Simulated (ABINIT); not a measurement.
## BaZrSe3 (P1): G0W0 with ABINIT, start to end

How does a plane-wave GW calculation on BaZrSe3 (P1) run from the first input to the gap?

Calculated with ABINIT 10.8.3; PBEsol and many-body steps on it, plane waves.

This is a report of a sequence of runs, with most program output left out.

## 1. The starting structure

The structure is triclinic, space group P1 (No. 1). Conventional cell: a = 5.287 Å, b = 5.296 Å, c = 5.309 Å, α = 89.89°, β = 89.91°, γ = 89.96°. Ba has 12 Se at 3.63 to 3.88 Å nearest. Nearest to Zr lie 6 Se at 2.57 to 2.75 Å. Nearest to Se lie 2 Zr at 2.61 to 2.70 Å and 4 Ba at 3.69 to 3.80 Å. Se has 2 Zr at 2.62 to 2.69 Å and 4 Ba at 3.63 to 3.88 Å nearest. Nearest to Se lie 2 Zr at 2.57 to 2.75 Å and 4 Ba at 3.71 to 3.77 Å. Farther neighbours and most contacts between anions are not listed.

The cell and positions are those that the Materials Project relaxed with its own functionals (PBE, PBE+U or r2SCAN), kept fixed. Spin-orbit coupling is left out unless a step names it.

## 2. Ground state

This step: ABINIT 10.8.3; DFT, PBEsol, plane waves, norm-conserving pseudopotentials.

The ground-state density comes first.

Input file run.abi:

```
acell 3*1.0 Angstrom
rprim 
  5.287383000000 -0.000000000000 -0.000000000000
  0.003576000000 5.296392000000 -0.000000000000
  0.007950000000 0.010054000000 5.309462000000
ntypat 3
znucl 56 40 34
natom 5
typat 1 2 3 3 3
xred 
  0.998643000000 0.998478000000 0.998673000000
  0.476578000000 0.490069000000 0.476727000000
  0.488317000000 0.998506000000 0.502693000000
  0.983845000000 0.511636000000 0.518540000000
  0.492614000000 0.501310000000 0.993370000000
pp_dirpath "pseudos"
pseudos "Ba.upf, Zr.upf, Se.upf"
ecut 48
ngkpt 4 4 4
nshiftk 1
shiftk 0 0 0
kptopt 1
chksymbreak 0
nband 53
occopt 1
tolvrs 1e-10
nstep 60
prtwf 0
optforces 0
optstress 0
indata_prefix "in"
outdata_prefix "out"
tmpdata_prefix "tmp"
```

Command:

```console
$ OMP_NUM_THREADS=1 mpirun -n 8 abinit run.abi > log
```

Wall time 6.3 min (8 MPI ranks of Intel Xeon Platinum 8488C (Sapphire Rapids), shared host); peak memory 1.6 GiB.

Numbers from this step:

- total energy: -29748.8748 eV
- gap: 0.1584 eV
- k of the valence top: 0.5, 0.5, 0.5
- k of the conduction bottom: 0, 0, 0
- least direct gap: 0.6966 eV

The gap is indirect, with the least direct gap 0.54 eV higher.

## 3. Bands along the symmetry lines

The cheap functional maps the bands first; the places of the edges decide which points the dearer methods must see.

Input file run.abi:

```
acell 3*1.0 Angstrom
rprim 
  5.287383000000 -0.000000000000 -0.000000000000
  0.003576000000 5.296392000000 -0.000000000000
  0.007950000000 0.010054000000 5.309462000000
ntypat 3
znucl 56 40 34
natom 5
typat 1 2 3 3 3
xred 
  0.998643000000 0.998478000000 0.998673000000
  0.476578000000 0.490069000000 0.476727000000
  0.488317000000 0.998506000000 0.502693000000
  0.983845000000 0.511636000000 0.518540000000
  0.492614000000 0.501310000000 0.993370000000
pp_dirpath "pseudos"
pseudos "Ba.upf, Zr.upf, Se.upf"
ecut 48
iscf -2
irdden 1
kptopt 0
nkpt 60
kpt 
  0.00000000 0.00000000 0.00000000
  0.00000000 -0.06250000 0.00000000
  0.00000000 -0.12500000 0.00000000
  0.00000000 -0.18750000 0.00000000
  0.00000000 -0.25000000 0.00000000
  0.00000000 -0.31250000 0.00000000
  0.00000000 -0.37500000 0.00000000
  0.00000000 -0.43750000 0.00000000
  0.00000000 -0.50000000 0.00000000
  -0.50000000 0.00000000 0.00000000
  -0.43750000 0.00000000 0.00000000
  -0.37500000 0.00000000 0.00000000
  -0.31250000 0.00000000 0.00000000
  -0.25000000 0.00000000 0.00000000
  -0.18750000 0.00000000 0.00000000
  -0.12500000 0.00000000 0.00000000
  -0.06250000 0.00000000 0.00000000
  0.00000000 0.00000000 0.00000000
  0.00000000 0.00000000 -0.06250000
  0.00000000 0.00000000 -0.12500000
  0.00000000 0.00000000 -0.18750000
  0.00000000 0.00000000 -0.25000000
  0.00000000 0.00000000 -0.31250000
  0.00000000 0.00000000 -0.37500000
  0.00000000 0.00000000 -0.43750000
  0.00000000 0.00000000 -0.50000000
  -0.50000000 -0.50000000 -0.50000000
  -0.43750000 -0.43750000 -0.43750000
  -0.37500000 -0.37500000 -0.37500000
  -0.31250000 -0.31250000 -0.31250000
  -0.25000000 -0.25000000 -0.25000000
  -0.18750000 -0.18750000 -0.18750000
  -0.12500000 -0.12500000 -0.12500000
  -0.06250000 -0.06250000 -0.06250000
  0.00000000 0.00000000 0.00000000
  -0.06250000 0.00000000 -0.06250000
  -0.12500000 0.00000000 -0.12500000
  -0.18750000 0.00000000 -0.18750000
  -0.25000000 0.00000000 -0.25000000
  -0.31250000 0.00000000 -0.31250000
  -0.37500000 0.00000000 -0.37500000
  -0.43750000 0.00000000 -0.43750000
  -0.50000000 -0.00000000 -0.50000000
  0.00000000 -0.50000000 -0.50000000
  0.00000000 -0.43750000 -0.43750000
  0.00000000 -0.37500000 -0.37500000
  0.00000000 -0.31250000 -0.31250000
  0.00000000 -0.25000000 -0.25000000
  0.00000000 -0.18750000 -0.18750000
  0.00000000 -0.12500000 -0.12500000
  0.00000000 -0.06250000 -0.06250000
  0.00000000 0.00000000 0.00000000
  -0.06250000 -0.06250000 0.00000000
  -0.12500000 -0.12500000 0.00000000
  -0.18750000 -0.18750000 0.00000000
  -0.25000000 -0.25000000 0.00000000
  -0.31250000 -0.31250000 0.00000000
  -0.37500000 -0.37500000 0.00000000
  -0.43750000 -0.43750000 0.00000000
  -0.50000000 -0.50000000 -0.00000000
istwfk *1
nband 54
nbdbuf 2
tolwfr 1e-08
nstep 40
prtwf 0
prtvol 0
indata_prefix "in"
outdata_prefix "out"
tmpdata_prefix "tmp"
```

Run time: 3.8 min. Hardware: 8 MPI ranks; peak memory 1.6 GiB; 31 min of CPU time.

This step gave:

```yaml
gap: 0.1584 eV
k_of_the_valence_top: -0.5, -0.5, -0.5
k_of_the_conduction_bottom: 0, 0, 0
least_direct_gap: 0.6966 eV
```

The gap is 0.158 eV, as in the run before at this level.

Electronic bands along the path, in eV, zero at the top of the highest filled band:

```tsv
point	band 44	band 45	band 46	band 47	band 48	band 49	band 50	band 51
Γ	-1.26	-0.79	-0.61	-0.54	0.16	0.29	0.54	1.85
halfway	-1.77	-1.65	-1.01	-0.80	0.50	1.29	1.37	2.16
X	-2.45	-1.96	-1.12	-0.91	0.58	2.19	2.25	2.29
jump to Y	-2.41	-1.99	-1.04	-0.90	0.43	2.09	2.13	2.30
halfway	-1.72	-1.65	-0.91	-0.79	0.35	1.20	1.35	2.09
Γ	-1.26	-0.79	-0.61	-0.54	0.16	0.29	0.54	1.85
halfway	-1.79	-1.68	-0.84	-0.76	0.29	1.35	1.43	2.13
Z	-2.40	-1.99	-0.93	-0.85	0.37	2.17	2.27	2.32
jump to R	-3.58	-0.04	-0.03	0.00	2.34	2.53	2.61	3.01
halfway	-2.82	-1.06	-1.04	-0.71	1.39	1.51	1.55	3.20
Γ	-1.26	-0.79	-0.61	-0.54	0.16	0.29	0.54	1.85
halfway	-1.83	-1.51	-1.39	-0.89	1.21	1.34	1.43	2.47
T	-2.16	-1.87	-1.85	-0.14	2.13	2.20	2.20	2.56
jump to U	-2.03	-1.89	-1.83	-0.16	2.18	2.21	2.24	2.66
halfway	-1.87	-1.50	-1.40	-0.89	1.31	1.36	1.45	2.54
Γ	-1.26	-0.79	-0.61	-0.54	0.16	0.29	0.54	1.85
halfway	-1.90	-1.53	-1.33	-0.86	1.15	1.38	1.39	2.47
V	-2.18	-1.90	-1.88	-0.12	2.13	2.18	2.23	2.47
```

## 4. Empty states on the mesh, 2×2×2 mesh, 118 bands

The sums over transitions need many empty states on a uniform mesh; this step solves for them.

Input file run.abi:

```
acell 3*1.0 Angstrom
rprim 
  5.287383000000 -0.000000000000 -0.000000000000
  0.003576000000 5.296392000000 -0.000000000000
  0.007950000000 0.010054000000 5.309462000000
ntypat 3
znucl 56 40 34
natom 5
typat 1 2 3 3 3
xred 
  0.998643000000 0.998478000000 0.998673000000
  0.476578000000 0.490069000000 0.476727000000
  0.488317000000 0.998506000000 0.502693000000
  0.983845000000 0.511636000000 0.518540000000
  0.492614000000 0.501310000000 0.993370000000
pp_dirpath "pseudos"
pseudos "Ba.upf, Zr.upf, Se.upf"
ecut 48
ngkpt 2 2 2
nshiftk 1
shiftk 0 0 0
kptopt 1
chksymbreak 0
iscf -2
irdden 1
istwfk *1
nband 118
nbdbuf 10
tolwfr 1e-09
nstep 60
prtvol 0
indata_prefix "in"
outdata_prefix "out"
tmpdata_prefix "tmp"
```

The job ended after 74 s (8 MPI ranks; peak memory 1.1 GiB; 9.8 min of CPU time).

This step gave:

```
gap                                                           : 0.1584 eV
k of the valence top                                          : 0.5, 0.5, 0.5
k of the conduction bottom                                    : 0, 0, 0
least direct gap                                              : 0.6966 eV
k points computed                                             : 8
lowest point of the top converged band, above the valence top : 24.78 eV
```

On this mesh the gap is 0.158 eV.

## 5. Screening, 2×2×2 mesh, 108 bands, screening to 87.1 eV

The RPA dielectric matrix is built and inverted for each q.

This step: RPA screening on PBEsol, plane waves, norm-conserving pseudopotentials.

run.abi: that of step 4 with these lines changed.

```diff
@@ -23,10 +23,11 @@
 chksymbreak 0
-iscf -2
-irdden 1
 istwfk *1
-nband 118
-nbdbuf 10
-tolwfr 1e-09
-nstep 60
-prtvol 0
+occopt 1
+irdwfk 1
+optdriver 3
+nband 108
+ecuteps 3.2
+inclvkb 2
+awtr 1
+symchi 1
 indata_prefix "in"
```

Elapsed: 76 s, on 8 MPI ranks; peak memory 5.3 GiB.

Numbers from this step:

```
ε∞ with local fields, on this mesh, along the program's q direction : 24.36
the same without local fields                                       : 31.13
plasma frequency                                                    : 29.52 eV
plane waves in the screening matrix                                 : 257
```

Local fields lower ε∞ by 22 %. On a Γ-centred mesh this coarse the value itself is usually too large, while a short band sum pulls it down.

## 6. Self-energy, 2×2×2 mesh, 108 bands, screening to 87.1 eV

The self-energy is evaluated for the states that the input lists, and the levels follow from it, in one-shot runs by the linearised quasiparticle equation.

This step: G0W0 on PBEsol, plane waves, norm-conserving pseudopotentials.

run.abi: that of step 5 with these lines changed.

```diff
@@ -26,8 +26,17 @@
 irdwfk 1
-optdriver 3
+optdriver 4
 nband 108
+gwcalctyp 0
+ecutsigx 48
+symsigma 1
+nkptgw 2
+kptgw 
+  0.5000000000 0.5000000000 0.5000000000
+  0.0000000000 0.0000000000 0.0000000000
+bdgw 
+  46 49
+  46 49
 ecuteps 3.2
-inclvkb 2
-awtr 1
-symchi 1
+irdscr 1
+ppmodel 1
 indata_prefix "in"
```

Run time: 8.5 s. Hardware: 8 MPI ranks; peak memory 2.7 GiB.

Numbers from this step:

```yaml
g0w0_gap_on_the_points_computed: 0.7750 eV
starting_gap_on_the_mesh: 0.1584 eV
k_of_the_valence_top: 0.5, 0.5, 0.5
k_of_the_conduction_bottom: 0, 0, 0
z_at_the_valence_top: 0.788
z_at_the_conduction_bottom: 0.792
least_direct_g0w0_gap_on_the_computed_points: 1.336 eV
```

The gap on the mesh goes from 0.16 eV to 0.78 eV, a correction of +0.62 eV.

Limits: finite bands, cutoff and mesh; model gap, bands may invert with spin-orbit coupling; no spin-orbit coupling; coarse k mesh. v1 is the top filled band, c1 the lowest empty one. Levels before and after the correction, in eV, zero at the valence-band top of each column:

```tsv
	conduction bottom	valence top
Kohn-Sham	0.16	0.00
G0W0	0.78	0.00
```

```tsv
	level	energy (eV)
Kohn-Sham	(0.5 0.5 0.5) v2	-0.033
Kohn-Sham	(0.5 0.5 0.5) v1	0.000
Kohn-Sham	(0.5 0.5 0.5) c1	2.343
Kohn-Sham	(0.5 0.5 0.5) c2	2.534
Kohn-Sham	Γ v2	-0.607
Kohn-Sham	Γ v1	-0.538
Kohn-Sham	Γ c1	0.158
Kohn-Sham	Γ c2	0.288
G0W0	(0.5 0.5 0.5) v2	-0.044
G0W0	(0.5 0.5 0.5) v1	0.000
G0W0	(0.5 0.5 0.5) c1	3.044
G0W0	(0.5 0.5 0.5) c2	3.346
G0W0	Γ v2	-0.612
G0W0	Γ v1	-0.561
G0W0	Γ c1	0.775
G0W0	Γ c2	0.890
```

## 7. Where the time went

Times are wall times on 8 MPI ranks of Intel Xeon Platinum 8488C (Sapphire Rapids), shared host, good to a factor of about two.

```tsv
step	time	share	memory (GiB)
ground state	6.3 min	49 %	1.6
bands along the symmetry lines	3.8 min	30 %	1.6
empty states on the mesh	74 s	10 %	1.1
screening	76 s	10 %	5.3
self-energy	8.5 s	1 %	2.7
```

## 8. What came out

```json
{
  "PBEsol gap": "0.16 eV, indirect",
  "G0W0 gap on the mesh": "0.78 eV",
  "GW settings": "2×2×2 mesh, 108 bands, screening to 87.1 eV, Godby-Needs plasmon pole",
  "known limits": "not at the basis limit; no spin-orbit coupling; coarse k mesh"
}
```

What this shows: G0W0 moves the gap on the mesh from 0.16 eV to 0.78 eV (+0.62 eV), with Z of 0.79 and 0.79 at the edges. Local fields lower the RPA ε∞ on this mesh from 31.13 to 24.36; a Γ-centred mesh this coarse tends to raise both, most where the direct gap is narrow, while a short band sum lowers them. Only 2 of the mesh's irreducible points were corrected, so a valley elsewhere could overtake. The dearest step here is «ground state». Bands and cutoff are finite, so the gap is not at the basis limit. The miss can reach some tenths of an eV and take either sign; the mesh is an error of its own. In the G0W0 run levels were corrected at 2 k points alone, so a gap called «on the mesh» is the least over those, and an edge elsewhere would be missed. The 2×2×2 mesh is coarse for this cell, which bears on the long-range parts of exchange and screening. The many-body steps are scalar-relativistic: spin-orbit coupling is not in them.

[Paths, hosts, dates, memory and timing lines, banners, echoed tables and standing remarks are left out of the program output.]

[Logs are printed without paths, hosts, clocks, repeated set-up lines and the standing remarks that a program may print on its own settings, such as how far it seeks lower states.]

[Runs of the session that timed out or met a known fault of the program may be left out.]

[Hosts, paths, dates, database ids (printed as entryN), source tags and the programs' standing remarks are cut or masked in the printed files.]

[G0W0 gaps are taken among the corrected bands and points alone; a level outside them can change the order at an edge.]

[Where the unnamed code stands beside ABINIT at settings called matched, ABINIT's density can come from a denser mesh and the files from another edition; pairs whose starting gaps differed by over 0.03 eV were left out, so agreement reads better than it is.]
